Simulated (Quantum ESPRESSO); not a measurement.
# Computing U for Cr in TlCrTe2

Wanted: U for Cr in TlCrTe2 without fitting to experiment.

Main program and level: Quantum ESPRESSO 7.5; functionals named at each step; plane waves, U on orthogonalised atomic orbitals unless named otherwise, collinear spin, no spin–orbit coupling.

This account leaves out most program logs.

## (1) The structure

Symmetry: P-3m1, No. 164, trigonal system. The conventional cell has a = 4.110 Å, b = 4.110 Å, c = 7.949 Å, α = 90.00°, β = 90.00°, γ = 120.00°. Cr has 6 Te at 2.78 Å nearest. Nearest to Tl lie 6 Te at 3.46 Å. Nearest to Te lie 3 Cr at 2.78 Å and 3 Tl at 3.46 Å. Farther neighbours and most contacts between anions are not listed.

The cell comes from a database of computed structures, and need not be the one that the compound takes in experiment.

## (2) The reference order

The response depends on the magnetic state, so a state is chosen first, with a typed U.

2 starts were run under PBE with U = 3.32 eV on Cr d, ortho-atomic projectors, Quantum ESPRESSO with GBRV potentials; the lowest per atom is taken, and its run is shown. Energies are taken at zero occupation width.

The input, pw.in:

```
&control
  calculation = 'scf'
  prefix = 'pw'
  outdir = './tmp/'
  pseudo_dir = './pseudo/'
  verbosity = 'low'
/
&system
  ibrav = 0
  nat = 4
  ntyp = 3
  ecutwfc = 45
  ecutrho = 360
  nbnd = 30
  occupations = 'smearing'
  smearing = 'fd'
  degauss = 0.00367493
  nspin = 2
  starting_magnetization(1) = 0.2143
/
&electrons
  conv_thr = 1.0e-08
  electron_maxstep = 120
  mixing_beta = 0.3
  mixing_mode = 'plain'
/
ATOMIC_SPECIES
  Cr 51.9961 Cr.upf
  Tl 204.3800 Tl.upf
  Te 127.6000 Te.upf
CELL_PARAMETERS angstrom
  4.10983299 0.00000000 0.00000000
  -2.05491650 3.55921978 0.00000000
  0.00000000 0.00000000 7.94888338
ATOMIC_POSITIONS crystal
  Cr 0.00000000 0.00000000 0.50000000
  Tl 0.00000000 0.00000000 0.00000000
  Te 0.66666667 0.33333333 0.68330262
  Te 0.33333333 0.66666667 0.31669738
K_POINTS automatic
  6 6 3 0 0 0
HUBBARD {ortho-atomic}
U Cr-3d 3.32
```

Command:

```
$ OMP_NUM_THREADS=1 mpirun -n 4 pw.x -nk 4 -in pw.in > pw.out
```

It took 38 s on 4 MPI ranks of Arm Neoverse V1, shared host; peak memory 0.73 GiB; 2.6 min of CPU time.

| start | atoms | final state | energy (meV an atom) |
| --- | --- | --- | --- |
| parallel + | 4 | ferromagnetic | 0.0 |
| compensated q=(0,1/2,0) +− | 8 | antiferromagnetic | 18.1 |

Spin moment in the sphere by atom:

| atom | spin moment in the sphere (μB) |
| --- | --- |
| Cr1 | 3.57 |
| Tl2 | -0.03 |
| Te3 | -0.21 |
| Te4 | -0.21 |

## (3) Reference state for the response (PBE, q = 0 alone, QE, GBRV)

The response needs a tightly converged ground state with the Hubbard machinery on and a vanishing or chosen U.

The potential files are GBRV's for PBE; pw.x takes the functional from them.

Edit pw.in of step 2 so:

```diff
@@ -13,3 +13,3 @@
   ecutrho = 360
-  nbnd = 30
+  nbnd = 31
   occupations = 'smearing'
@@ -18,6 +18,6 @@
   nspin = 2
-  starting_magnetization(1) = 0.2143
+  starting_magnetization(1) = 0.2786
 /
 &electrons
-  conv_thr = 1.0e-08
+  conv_thr = 1.0e-11
   electron_maxstep = 120
@@ -40,4 +40,4 @@
 K_POINTS automatic
-  6 6 3 0 0 0
+  5 5 2 0 0 0
 HUBBARD {ortho-atomic}
-U Cr-3d 3.32
+U Cr-3d 1e-08
```

Run time: 36 s. Hardware: 4 MPI ranks; peak memory 0.87 GiB.

Read from the output:

```
magnetization  : 3.04 μB
final state    : ferromagnetic
largest moment : 3.134 μB
```

## (4) PBE, q = 0 alone, QE, GBRV

The cheapest recipe shifts the site in the one cell. hp.x does this by perturbation theory on a saved ground state with a vanishing U.

The input, hp.in:

```
&inputhp
  prefix = 'pw'
  outdir = './tmp/'
  nq1 = 1, nq2 = 1, nq3 = 1
  conv_thr_chi = 1.0e-06
  iverbosity = 2
/
```

Command:

```
$ OMP_NUM_THREADS=1 mpirun -n 4 hp.x -nk 4 -in hp.in > hp.out
```

Run time: 2 min. Hardware: 4 MPI ranks; peak memory 0.96 GiB.

Bare and screened response, and U:

| site | electrons | χ₀ (1/eV) | χ (1/eV) | U (eV) |
| --- | --- | --- | --- | --- |
| Cr (site 1 of hp.x) | 4.553 | -0.5311 | -0.1254 | 6.09 |

For Cr the on-site elements alone give 1/χ₀ − 1/χ = 6.09 eV, and the program reports 6.09 eV from the full matrices.

Hubbard_parameters.dat:

```text
=-------------------------------------------------------------------------------=

                                 Hubbard U parameters:

       site n.  type  label  spin  new_type  new_label  manifold  Hubbard U (eV)
         1        1   Cr       1      1         Cr         3d       6.0894

  =-------------------------------------------------------------------------------=

          chi0 matrix :
   -0.531112

          chi matrix :
   -0.125435

        chi0^{-1} matrix :
   -1.882841

        chi^{-1} matrix :
   -7.972236

         Hubbard matrix :
    6.089395
```

U on Cr is 6.09 eV. All images of the site are shifted together here, so the value is not converged.

The response is measured on a state that is ferromagnetic, 3.1 μB.

## (5) SCF at the computed U (PBE+U (6.09 eV, computed), QE, GBRV)

A last run at the computed value shows what it does to the state.

Edit pw.in of step 3 so:

```diff
@@ -21,3 +21,3 @@
 &electrons
-  conv_thr = 1.0e-11
+  conv_thr = 1.0e-08
   electron_maxstep = 120
@@ -42,2 +42,2 @@
 HUBBARD {ortho-atomic}
-U Cr-3d 1e-08
+U Cr-3d 6.09
```

Command:

```
$ OMP_NUM_THREADS=1 mpirun -n 4 pw.x -nk 4 -in pw.in > pw.out
```

Wall time 28 s (4 MPI ranks); peak memory 0.87 GiB.

Read from the output:

```
magnetization  : 3.1 μB
final state    : ferromagnetic
largest moment : 3.834 μB
```

## (6) Reference state for the response (PBE, q-mesh 2×2×1, QE, GBRV)

Edit pw.in of step 5 so:

```diff
@@ -21,3 +21,3 @@
 &electrons
-  conv_thr = 1.0e-08
+  conv_thr = 1.0e-11
   electron_maxstep = 120
@@ -40,4 +40,4 @@
 K_POINTS automatic
-  5 5 2 0 0 0
+  6 6 2 0 0 0
 HUBBARD {ortho-atomic}
-U Cr-3d 6.09
+U Cr-3d 1e-08
```

Run time: 44 s. Hardware: 4 MPI ranks; peak memory 0.89 GiB; 2.9 min of CPU time.

Numbers from this step:

```
magnetization  : 3.06 μB
final state    : ferromagnetic
largest moment : 3.136 μB
```

## (7) PBE, q-mesh 2×2×1, QE, GBRV

A mesh of wavevectors stands for a supercell in which the shifted site is farther from its images. hp.x does this by perturbation theory on a saved ground state with a vanishing U.

The input, hp.in:

```
&inputhp
  prefix = 'pw'
  outdir = './tmp/'
  nq1 = 2, nq2 = 2, nq3 = 1
  conv_thr_chi = 1.0e-06
  iverbosity = 2
/
```

Command:

```
$ OMP_NUM_THREADS=1 mpirun -n 4 hp.x -nk 4 -in hp.in > hp.out
```

It took 8.2 min on 4 MPI ranks; peak memory 1 GiB; 33 min of CPU time.

Site by site:

| site | electrons | χ₀ (1/eV) | χ (1/eV) | U (eV) |
| --- | --- | --- | --- | --- |
| Cr (site 1 of hp.x) | 4.557 | -0.6286 | -0.1265 | 6.30 |

For Cr the on-site elements alone give 1/χ₀ − 1/χ = 6.31 eV, and the program reports 6.30 eV from the full matrices.

Hubbard_parameters.dat:

```text
=-------------------------------------------------------------------------------=

                                 Hubbard U parameters:

       site n.  type  label  spin  new_type  new_label  manifold  Hubbard U (eV)
         1        1   Cr       1      1         Cr         3d       6.3013

  =-------------------------------------------------------------------------------=

          chi0 matrix :
   -0.628591    0.030345    0.030345    0.030345

    0.030345   -0.628591    0.030345    0.030345

    0.030345    0.030345   -0.628591    0.030345

    0.030345    0.030345    0.030345   -0.628591

          chi matrix :
   -0.126510    0.000007    0.000007    0.000007

    0.000007   -0.126510    0.000007    0.000007

    0.000007    0.000007   -0.126510    0.000007

    0.000007    0.000007    0.000007   -0.126510

        chi0^{-1} matrix :
   -1.603267   -0.085670   -0.085670   -0.085670

   -0.085670   -1.603267   -0.085670   -0.085670

   -0.085670   -0.085670   -1.603267   -0.085670

   -0.085670   -0.085670   -0.085670   -1.603267

        chi^{-1} matrix :
   -7.904539   -0.000426   -0.000426   -0.000426

   -0.000426   -7.904539   -0.000426   -0.000426

   -0.000426   -0.000426   -7.904539   -0.000426

   -0.000426   -0.000426   -0.000426   -7.904539

         Hubbard matrix :
    6.301271   -0.085244   -0.085244   -0.085244

   -0.085244    6.301271   -0.085244   -0.085244

   -0.085244   -0.085244    6.301271   -0.085244

   -0.085244   -0.085244   -0.085244    6.301271
```

U on Cr is 6.30 eV here against 6.09 eV (+3 %) in the run that differs in the way the response is sampled and in its k-mesh (PBE, q = 0 alone, QE, GBRV), at 3.4 times its CPU time (pw.x runs counted).

The response is measured on a state that is ferromagnetic, 3.1 μB.

## (8) SCF at the computed U (PBE+U (6.3 eV, computed), QE, GBRV)

Edit pw.in of step 6 so:

```diff
@@ -21,3 +21,3 @@
 &electrons
-  conv_thr = 1.0e-11
+  conv_thr = 1.0e-08
   electron_maxstep = 120
@@ -42,2 +42,2 @@
 HUBBARD {ortho-atomic}
-U Cr-3d 1e-08
+U Cr-3d 6.3
```

Command:

```
$ OMP_NUM_THREADS=1 mpirun -n 4 pw.x -nk 4 -in pw.in > pw.out
```

The job ended after 32 s (4 MPI ranks; peak memory 0.89 GiB; 2.1 min of CPU time).

This step gave:

```
magnetization  : 3.2 μB
final state    : ferromagnetic
largest moment : 3.859 μB
```

## (9) PBE, q-mesh 2×2×1, QE, PseudoDojo

Another set of potentials brings other atomic orbitals, on which U is defined. hp.x does this by perturbation theory on a saved ground state with a vanishing U. Its pw.x runs are not shown.

The potential files are PseudoDojo's for PBE; pw.x takes the functional from them.

hp.in is that of step 7.

Command:

```
$ OMP_NUM_THREADS=1 mpirun -n 4 hp.x -nk 4 -in hp.in > hp.out
```

Run time: 12 min. Hardware: 4 MPI ranks; peak memory 0.96 GiB.

The run was stopped unfinished when the time set aside for it ran out, so what it printed is not taken as a result.

## (10) PBE, q-mesh 2×2×1, atomic projectors, QE, GBRV

The orbitals on which electrons are counted define U, so another set of projectors gives another number. hp.x does this by perturbation theory on a saved ground state with a vanishing U. Its pw.x runs are not shown.

The potential files are GBRV's for PBE; pw.x takes the functional from them.

hp.in is that of step 9.

Wall time 7.2 min (4 MPI ranks); peak memory 0.97 GiB.

The run was stopped unfinished when the time set aside for it ran out, so what it printed is not taken as a result.

## (11) Comparison

| run | k-mesh | state of the response | U(Cr) (eV) | largest moment at that U (μB) | CPU time |
| --- | --- | --- | --- | --- | --- |
| PBE, q = 0 alone, QE, GBRV | 5×5×2 | ferromagnetic, 3.1 μB | 6.09 | 3.83 | 10 min |
| PBE, q-mesh 2×2×1, QE, GBRV | 6×6×2 | ferromagnetic, 3.1 μB | 6.30 | 3.86 | 36 min |

## (12) Results

```yaml
range_of_u_cr_over_these_recipes: 6.09 to 6.30 eV
```

What this shows: Linear response puts U for Cr in TlCrTe2 at 6.3 eV (PBE, q-mesh 2×2×1, QE, GBRV), and the recipes tried spread from 6.1 to 6.3 eV. With q = 0 alone hp.x shifts all images of a site together, so that value is not converged; nor was the finest mesh tested against a denser one. The magnetic states on which the responses were measured: ferromagnetic, 3.1 μB; 2 starts finished among the 2 run to choose the order.

3 further runs of the session are left out of this account and of its counts and ranges: runs hit by known faults of a program or its files, repeats, responses too ill-conditioned to give a U, cells squeezed past sense, harmless faults, or fits whose shells could not be counted again from the structure.

[Logs and program files are shortened in this print: banners, set-up blocks, solver, clock and traceback lines can be left out without a mark of their own.]

[Logs are printed without paths, hosts, clocks, repeated set-up lines and the standing remarks that a program may print on its own settings, such as how far it seeks lower states.]

[Hosts, paths, dates, database ids (printed as entryN), source tags and the programs' standing remarks are cut or masked in the printed files.]

[Where a cell is said to come from a database of computed structures, the database is the Materials Project.]
